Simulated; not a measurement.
# Cost against accuracy in the optics of Cs2TiF6

How far do the settings move the optical read-outs of Cs2TiF6?

Method: DFT, LDA, plane-wave PAW, default files, scalar-relativistic, independent-particle optical response without local fields.

## Step 1: The structure

The structure is trigonal, space group P-3m1 (No. 164). The conventional cell has a = 6.213 Å, b = 6.213 Å, c = 5.004 Å, α = 90.00°, β = 90.00°, γ = 120.00°. Nearest to Cs lie 12 F at 3.16 to 3.29 Å. Nearest to Ti lie 6 F at 1.87 Å. F has 1 Ti at 1.87 Å and 4 Cs at 3.16 to 3.29 Å nearest. Farther neighbours and most contacts between anions are not listed.

As a file:

```cif
data_structure
_symmetry_space_group_name_H-M 'P-3m1'
_symmetry_Int_Tables_number 164
_cell_length_a 6.2130
_cell_length_b 6.2130
_cell_length_c 5.0040
_cell_angle_alpha 90.000
_cell_angle_beta 90.000
_cell_angle_gamma 120.000
_cell_volume 167.28
loop_
_atom_site_label
_atom_site_type_symbol
_atom_site_symmetry_multiplicity
_atom_site_Wyckoff_symbol
_atom_site_fract_x
_atom_site_fract_y
_atom_site_fract_z
_atom_site_occupancy
Cs1 Cs 2 d 0.33333 0.66667 0.69280 1
Ti1 Ti 1 a 0.00000 0.00000 0.00000 1
F1 F 6 i 0.85600 0.71200 0.79170 1
```

## Step 2: Spectrum

The spectrum is a sum over vertical transitions between filled and empty bands at the fixed density, so many empty bands are needed.

Input file input.yaml:

```yaml
crystal:
  lattice:
    - [6.213, 0.0, 0.0]
    - [-3.1065, 5.3806158337, 0.0]
    - [0.0, 0.0, 5.004]
  atoms:
    - { symbol: Cs, position: [0.3333333333, 0.6666666667, 0.6928] }
    - { symbol: Cs, position: [0.6666666667, 0.3333333333, 0.3072] }
    - { symbol: Ti, position: [0.0, 0.0, 0.0] }
    - { symbol: F, position: [0.856, 0.712, 0.7917] }
    - { symbol: F, position: [0.288, 0.144, 0.7917] }
    - { symbol: F, position: [0.856, 0.144, 0.7917] }
    - { symbol: F, position: [0.712, 0.856, 0.2083] }
    - { symbol: F, position: [0.144, 0.288, 0.2083] }
    - { symbol: F, position: [0.144, 0.856, 0.2083] }
kpoints:
  mp_grid: { grid: [5, 5, 5] }
scf:
  occupations: { method: fixed }
hamiltonian:
  xc: lda
  pseudopotentials: { kind: paw }
output:
  optics:
    e_range: [0, 14]
    de: 0.05
    sigma: 0.1
    nscf_kmesh: { grid: [6, 6, 5] }
    bands: { spectra_wanted_up_to: 14 }
```

Command:

```
dft run input.yaml --threads 4 --pin off --max-ram 8192MiB --backend cpu --events-out ev --progress --plain --runs-dir out
```

Numbers of over 12 decimals in the logs are rounded to 6 here.

Log:

```text
[...]
Crystal: 9 atoms, lattice volume = 167.283 Å³
Basis set: ecut = 420 eV, 3287 PW (Γ)
Bands: 45, of which v1, the nominal top of the filled ones, is band 36 counted from 1 (35 counted from 0)
[...]
Space group: P-3m1 (ITA 164), of the structure as read, at distance tolerance 5.5e-5 Å
k-points: 19 of 125
[...]
preconditioner: auto → Resta (q_TF=auto, 2.371 Å⁻¹)  ε∞=3.9  [insulator: Δε(μ)=4.871 eV  Ē_g=13.569 eV  n_scr=32 (ndim 8)  ℏωp=23.0 eV  f_vac=0.090  ε∞_Penn≈3.9]
[...]
SCF 1 converged in 10 iterations: F = -18235.601349 eV  dr2 = 1.42e-12
[...]
SCF converged after 10 iterations
Free energy (F): -18235.601349 eV
[...]
Fermi energy:    1.371127 eV
[...]
(head of the table of spectra)
# eps_inf(xx yy zz) = 2.838718 2.838718 2.758271
# eps_inf_bands = all
# eps_inf_summed_bands(xx yy zz) = 2.672644 2.672644 2.588436
# eps_inf_completed(xx yy zz) = 2.838718 2.838718 2.758271
# k_sum = mesh_cells
# eps2_relative_error = 0.0018
# eps_inf_relative_error = 0.0041
# f_sum_n_eff(xx yy zz) = 31.994807 31.994807 31.657410 of n_electrons = 72.000000
# f_sum_n_eff_momentum_only(xx yy zz) = 28.405492 28.405492 28.178596
# n_bands = 80
# n_bands_set_by = photon_energy
# valid_up_to_ev = 20.634945
# loss_band_truncation_warned_of = loss_summed_bands_xx loss_summed_bands_yy loss_summed_bands_zz
# evaluated_top_ev = 76.500000
# all_electron_strengths = true
# band_completion = completed
# lanczos_steps = 10
# wanted_up_to_ev = 14.000000
# change_inside_cells = 0.0017 (estimated)
```

Elapsed: 2.5 min, on 4 threads of Intel Xeon at 2.50GHz (Skylake/Cascade Lake), shared host; peak memory 1.8 GiB.

Numbers from this step:

| Quantity | Value |
| --- | --- |
| electronic dielectric constant ε∞, mean over x, y and z (by symmetry where fewer were run) | 2.812 |
| absorption onset, first axis (α over 10⁴ cm⁻¹, or the direct gap if that lies higher) | 5.140 eV |
| main peak of Im epsilon, first axis | 5.745 eV |
| centre of weight of the strongest loss peak in the window | 6.15 eV |
| least direct gap on the mesh | 5.113 eV |
| bands summed | 80 |
| spectra valid up to | 20.63 eV |
| program's estimate of the k-sum error in Im epsilon | 0.18 % |
| electrons in the f-sum | 31.99 |

The Im ε has structure finer than the step of the table below, so its rows give means over 0.25 eV, whole bins alone (the curve runs from 0 to 14 eV). Peaks (eV: height): E ∥ x or y 5.750: 6.01, 6.600: 1.51, 8.350: 5.45, 9.200: 4.53, 11.450: 2.30, 13.750: 5.07; E ∥ z 5.600: 6.08, 6.550: 1.02, 8.300: 6.60, 9.300: 4.68, 13.600: 5.70.

Table of Im ε by photon energy; means over each step:

```csv
photon energy (eV),E ∥ x or y,E ∥ z
4.75,0,0
5.00,0.0137,0.0360
5.25,0.224,0.810
5.50,2.16,4.05
5.75,5.50,4.24
6.00,3.31,1.06
6.25,0.310,0.106
6.50,1.15,0.769
6.75,0.638,0.323
7.00,0.0671,0.0240
7.25,0.0329,0.0262
7.50,0.0376,0.0529
7.75,0.339,0.399
8.00,1.30,0.819
8.25,3.87,4.76
8.50,2.67,1.95
8.75,1.07,0.942
9.00,3.29,3.09
9.25,4.28,4.30
9.50,2.44,2.27
9.75,1.70,1.41
10.00,1.59,1.14
10.25,1.44,1.18
10.50,1.46,1.06
10.75,1.64,1.11
11.00,1.82,1.39
11.25,1.95,1.64
11.50,2.23,1.85
11.75,1.89,2.04
12.00,1.67,1.79
12.25,1.47,1.72
12.50,1.47,1.69
12.75,1.72,1.86
13.00,2.33,2.22
13.25,4.03,3.57
13.50,4.69,5.11
13.75,4.91,4.51
```

## Step 3: Scissors of 0.4 eV

The gap is opened by hand; the transitions move up and the static response falls.

Changes to input.yaml since step 2:

```diff
@@ -27,2 +27,3 @@
     sigma: 0.1
+    scissors: 0.4
     nscf_kmesh: { grid: [6, 6, 5] }
```

Log:

```text
[...]
Crystal: 9 atoms, lattice volume = 167.283 Å³
Basis set: ecut = 420 eV, 3287 PW (Γ)
Bands: 45, of which v1, the nominal top of the filled ones, is band 36 counted from 1 (35 counted from 0)
[...]
k-points: 19 of 125
[...]
SCF 1 converged in 10 iterations: F = -18235.601349 eV  dr2 = 1.42e-12
[...]
SCF converged after 10 iterations
Free energy (F): -18235.601349 eV
[...]
Fermi energy:    1.371127 eV
[...]
(head of the table of spectra)
# eps_inf(xx yy zz) = 2.771122 2.771122 2.694283
# eps_inf_bands = all
# eps_inf_summed_bands(xx yy zz) = 2.602695 2.602695 2.520539
# eps_inf_completed(xx yy zz) = 2.771122 2.771122 2.694283
# k_sum = mesh_cells
# eps2_relative_error = 0.0019
# eps_inf_relative_error = 0.0041
# f_sum_n_eff(xx yy zz) = 31.715225 31.715225 31.251334 of n_electrons = 72.000000
# f_sum_n_eff_momentum_only(xx yy zz) = 28.171840 28.171840 27.841541
# n_bands = 79
# n_bands_set_by = photon_energy
# valid_up_to_ev = 20.983596
[...]
# evaluated_top_ev = 76.900000
# all_electron_strengths = true
# band_completion = completed
# lanczos_steps = 10
# wanted_up_to_ev = 14.000000
# change_inside_cells = 0.0015 (estimated)
```

Run time: 2.5 min. Hardware: 4 threads; peak memory 1.8 GiB.

Read-outs, printed or worked out from the files:

* electronic dielectric constant ε∞, mean over x, y and z (by symmetry where fewer were run): 2.746
* absorption onset, first axis (α over 10⁴ cm⁻¹, or the direct gap if that lies higher): 5.534 eV
* main peak of Im epsilon, first axis: 6.145 eV
* centre of weight of the strongest loss peak in the window: 6.550 eV
* least direct gap on the mesh: 5.513 eV
* bands summed: 79
* spectra valid up to: 20.98 eV
* program's estimate of the k-sum error in Im epsilon: 0.19 %
* electrons in the f-sum: 31.72

The Im ε, E ∥ x or y has structure finer than the step of the table below, so its rows give means over 0.5 eV, whole bins alone (the curve runs from 0 to 14 eV). Peaks (eV: height): base run 5.75: 6.01, 6.60: 1.51, 8.35: 5.45, 9.20: 4.53, 11.45: 2.30, 13.75: 5.07; scissors of 0.4 eV 6.15: 6.01, 7.00: 1.51, 8.75: 5.45, 9.60: 4.53, 11.85: 2.30.

The runs together, line E ∥ x or y. The Im ε, E ∥ x or y by photon energy; means over each step:

```
photon energy (eV)  base run  scissors of 0.4 eV
               4.5         0                   0
               5.0    0.0415                   0
               5.5      2.52              0.0953
               6.0      3.14                3.60
               6.5     0.891                2.04
               7.0     0.110               0.916
               7.5    0.0675              0.0544
               8.0      1.47               0.152
               8.5      2.76                2.36
               9.0      3.11                2.03
               9.5      2.65                3.70
              10.0      1.59                2.16
              10.5      1.49                1.53
              11.0      1.80                1.53
              11.5      2.14                1.86
              12.0      1.66                2.09
              12.5      1.51                1.59
              13.0      2.52                1.57
              13.5      4.68                3.04
```

ε∞ goes from 2.81 to 2.75, the least direct gap goes from 5.11 to 5.51 eV, the onset goes from 5.14 to 5.53 eV and the main peak goes from 5.74 to 6.14 eV, at about the same cost.

## Step 4: Scissors of 0.8 eV

A scissors shift moves all empty bands up rigidly, as a cheap stand-in for the quasiparticle correction.

Changes to input.yaml since step 3:

```diff
@@ -27,3 +27,3 @@
     sigma: 0.1
-    scissors: 0.4
+    scissors: 0.8
     nscf_kmesh: { grid: [6, 6, 5] }
```

Log:

```text
[...]
Crystal: 9 atoms, lattice volume = 167.283 Å³
Basis set: ecut = 420 eV, 3287 PW (Γ)
Bands: 45, of which v1, the nominal top of the filled ones, is band 36 counted from 1 (35 counted from 0)
[...]
k-points: 19 of 125
[...]
SCF 1 converged in 10 iterations: F = -18235.601349 eV  dr2 = 1.42e-12
[...]
SCF converged after 10 iterations
Free energy (F): -18235.601349 eV
[...]
Fermi energy:    1.371127 eV
[...]
(head of the table of spectra)
# eps_inf(xx yy zz) = 2.709139 2.709139 2.636060
# eps_inf_bands = all
# eps_inf_summed_bands(xx yy zz) = 2.533849 2.533849 2.452137
# eps_inf_completed(xx yy zz) = 2.709139 2.709139 2.636060
# k_sum = mesh_cells
# eps2_relative_error = 0.0020
# eps_inf_relative_error = 0.0041
# f_sum_n_eff(xx yy zz) = 31.140891 31.140891 30.469824 of n_electrons = 72.000000
# f_sum_n_eff_momentum_only(xx yy zz) = 27.695422 27.695422 27.177874
# n_bands = 77
# n_bands_set_by = photon_energy
# valid_up_to_ev = 21.056554
[...]
# evaluated_top_ev = 76.850000
# all_electron_strengths = true
# band_completion = completed
# lanczos_steps = 10
# wanted_up_to_ev = 14.000000
# change_inside_cells = 0.0013 (estimated)
```

Wall time 2.4 min (4 threads); peak memory 1.8 GiB; 9.1 min of CPU time.

Read-outs, printed or worked out from the files:

```
electronic dielectric constant ε∞, mean over x, y and z (by symmetry where fewer were run) : 2.685
absorption onset, first axis (α over 10⁴ cm⁻¹, or the direct gap if that lies higher)      : 5.929 eV
main peak of Im epsilon, first axis                                                        : 6.545 eV
centre of weight of the strongest loss peak in the window                                  : 6.950 eV
least direct gap on the mesh                                                               : 5.913 eV
bands summed                                                                               : 77
spectra valid up to                                                                        : 21.06 eV
program's estimate of the k-sum error in Im epsilon                                        : 0.2 %
electrons in the f-sum                                                                     : 31.14
```

The Im ε, E ∥ x or y has structure finer than the step of the table below, so its rows give means over 0.5 eV, whole bins alone (the curve runs from 0 to 14 eV). Peaks (eV: height): base run 5.75: 6.01, 6.60: 1.51, 8.35: 5.45, 9.20: 4.53, 11.45: 2.30, 13.75: 5.07; scissors of 0.8 eV 6.55: 6.01, 7.40: 1.51, 9.15: 5.45, 10.00: 4.53, 12.25: 2.30.

The runs together, line E ∥ x or y. The Im ε, E ∥ x or y by photon energy; means over each step:

| photon energy (eV) | base run | scissors of 0.8 eV |
| --- | --- | --- |
| 4.5 | 0 | 0 |
| 5.0 | 0.0415 | 0 |
| 5.5 | 2.52 | 2.0e-5 |
| 6.0 | 3.14 | 0.228 |
| 6.5 | 0.891 | 4.44 |
| 7.0 | 0.110 | 1.20 |
| 7.5 | 0.0675 | 0.803 |
| 8.0 | 1.47 | 0.0405 |
| 8.5 | 2.76 | 0.320 |
| 9.0 | 3.11 | 3.13 |
| 9.5 | 2.65 | 1.54 |
| 10.0 | 1.59 | 3.93 |
| 10.5 | 1.49 | 1.83 |
| 11.0 | 1.80 | 1.47 |
| 11.5 | 2.14 | 1.60 |
| 12.0 | 1.66 | 1.96 |
| 12.5 | 1.51 | 1.98 |
| 13.0 | 2.52 | 1.52 |
| 13.5 | 4.68 | 1.67 |

ε∞ goes from 2.81 to 2.68, the least direct gap goes from 5.11 to 5.91 eV, the onset goes from 5.14 to 5.93 eV and the main peak goes from 5.74 to 6.54 eV, at about the same cost.

## Step 5: Scissors of 1.2 eV

Changes to input.yaml since step 4:

```diff
@@ -27,3 +27,3 @@
     sigma: 0.1
-    scissors: 0.8
+    scissors: 1.2
     nscf_kmesh: { grid: [6, 6, 5] }
```

Log:

```text
[...]
Crystal: 9 atoms, lattice volume = 167.283 Å³
Basis set: ecut = 420 eV, 3287 PW (Γ)
Bands: 45, of which v1, the nominal top of the filled ones, is band 36 counted from 1 (35 counted from 0)
[...]
k-points: 19 of 125
[...]
SCF 1 converged in 10 iterations: F = -18235.601349 eV  dr2 = 1.42e-12
[...]
SCF converged after 10 iterations
Free energy (F): -18235.601349 eV
[...]
Fermi energy:    1.371127 eV
[...]
(head of the table of spectra)
# eps_inf(xx yy zz) = 2.652050 2.652050 2.582554
# eps_inf_bands = all
# eps_inf_summed_bands(xx yy zz) = 2.468921 2.468921 2.389086
# eps_inf_completed(xx yy zz) = 2.652050 2.652050 2.582554
# k_sum = mesh_cells
# eps2_relative_error = 0.0020
# eps_inf_relative_error = 0.0039
# f_sum_n_eff(xx yy zz) = 30.484229 30.484229 29.728392 of n_electrons = 72.000000
# f_sum_n_eff_momentum_only(xx yy zz) = 27.135954 27.135954 26.524633
# n_bands = 75
# n_bands_set_by = photon_energy
# valid_up_to_ev = 20.521592
[...]
# evaluated_top_ev = 76.700000
# all_electron_strengths = true
# band_completion = completed
# lanczos_steps = 11
# wanted_up_to_ev = 14.000000
# change_inside_cells = 0.0011 (estimated)
```

The job ended after 2.4 min (4 threads; peak memory 1.7 GiB; 9.4 min of CPU time).

This step gave:

- electronic dielectric constant ε∞, mean over x, y and z (by symmetry where fewer were run): 2.629
- absorption onset, first axis (α over 10⁴ cm⁻¹, or the direct gap if that lies higher): 6.325 eV
- main peak of Im epsilon, first axis: 6.945 eV
- centre of weight of the strongest loss peak in the window: 7.35 eV
- least direct gap on the mesh: 6.313 eV
- bands summed: 75
- spectra valid up to: 20.52 eV
- electrons in the f-sum: 30.48

The Im ε, E ∥ x or y has structure finer than the step of the table below, so its rows give means over 0.5 eV, whole bins alone (the curve runs from 0 to 14 eV). Peaks (eV: height): base run 5.75: 6.01, 6.60: 1.51, 8.35: 5.45, 9.20: 4.53, 11.45: 2.30, 13.75: 5.07; scissors of 1.2 eV 6.95: 6.01, 7.80: 1.51, 9.55: 5.45, 10.40: 4.53, 12.65: 2.30.

The runs together, line E ∥ x or y. Table of Im ε, E ∥ x or y by photon energy; means over each step:

```csv
photon energy (eV),base run,scissors of 1.2 eV
4.5,0,0
5.0,0.0415,0
5.5,2.52,0
6.0,3.14,8.8e-4
6.5,0.891,0.624
7.0,0.110,4.75
7.5,0.0675,0.746
8.0,1.47,0.564
8.5,2.76,0.0338
9.0,3.11,0.576
9.5,2.65,3.36
10.0,1.59,1.72
10.5,1.49,3.73
11.0,1.80,1.68
11.5,2.14,1.45
12.0,1.66,1.67
12.5,1.51,2.04
13.0,2.52,1.86
13.5,4.68,1.48
```

ε∞ goes from 2.81 to 2.63, the least direct gap goes from 5.11 to 6.31 eV, the onset goes from 5.14 to 6.32 eV and the main peak goes from 5.74 to 6.94 eV, at about the same cost.

## Step 6: Scissors of 1.6 eV

Changes to input.yaml since step 5:

```diff
@@ -27,3 +27,3 @@
     sigma: 0.1
-    scissors: 1.2
+    scissors: 1.6
     nscf_kmesh: { grid: [6, 6, 5] }
```

Log:

```text
[...]
Crystal: 9 atoms, lattice volume = 167.283 Å³
Basis set: ecut = 420 eV, 3287 PW (Γ)
Bands: 45, of which v1, the nominal top of the filled ones, is band 36 counted from 1 (35 counted from 0)
[...]
k-points: 19 of 125
[...]
SCF 1 converged in 10 iterations: F = -18235.601349 eV  dr2 = 1.42e-12
[...]
SCF converged after 10 iterations
Free energy (F): -18235.601349 eV
[...]
Fermi energy:    1.371127 eV
[...]
(head of the table of spectra)
# eps_inf(xx yy zz) = 2.599126 2.599126 2.532775
# eps_inf_bands = all
# eps_inf_summed_bands(xx yy zz) = 2.412583 2.412583 2.336183
# eps_inf_completed(xx yy zz) = 2.599126 2.599126 2.532775
# k_sum = mesh_cells
# eps2_relative_error = 0.0020
# eps_inf_relative_error = 0.0039
# f_sum_n_eff(xx yy zz) = 30.078655 30.078655 29.345251 of n_electrons = 72.000000
# f_sum_n_eff_momentum_only(xx yy zz) = 26.787636 26.787636 26.180516
# n_bands = 74
# n_bands_set_by = photon_energy
# valid_up_to_ev = 20.237735
[...]
# evaluated_top_ev = 76.700000
# all_electron_strengths = true
# band_completion = completed
# lanczos_steps = 11
# wanted_up_to_ev = 14.000000
# change_inside_cells = 0.0012 (estimated)
```

Run time: 2.2 min. Hardware: 4 threads; peak memory 1.7 GiB; 8.5 min of CPU time.

This step gave:

- electronic dielectric constant ε∞, mean over x, y and z (by symmetry where fewer were run): 2.577
- absorption onset, first axis (α over 10⁴ cm⁻¹, or the direct gap if that lies higher): 6.721 eV
- main peak of Im epsilon, first axis: 7.345 eV
- centre of weight of the strongest loss peak in the window: 7.750 eV
- least direct gap on the mesh: 6.713 eV
- bands summed: 74
- spectra valid up to: 20.24 eV
- electrons in the f-sum: 30.08

[end of part 1 of 2]

[Logs are printed without paths, hosts, clocks, repeated set-up lines and the standing remarks that a program may print on its own settings, such as how far it seeks lower states.]

[Hosts, paths, dates, database ids (printed as entryN), source tags and the programs' standing remarks are cut or masked in the printed files.]
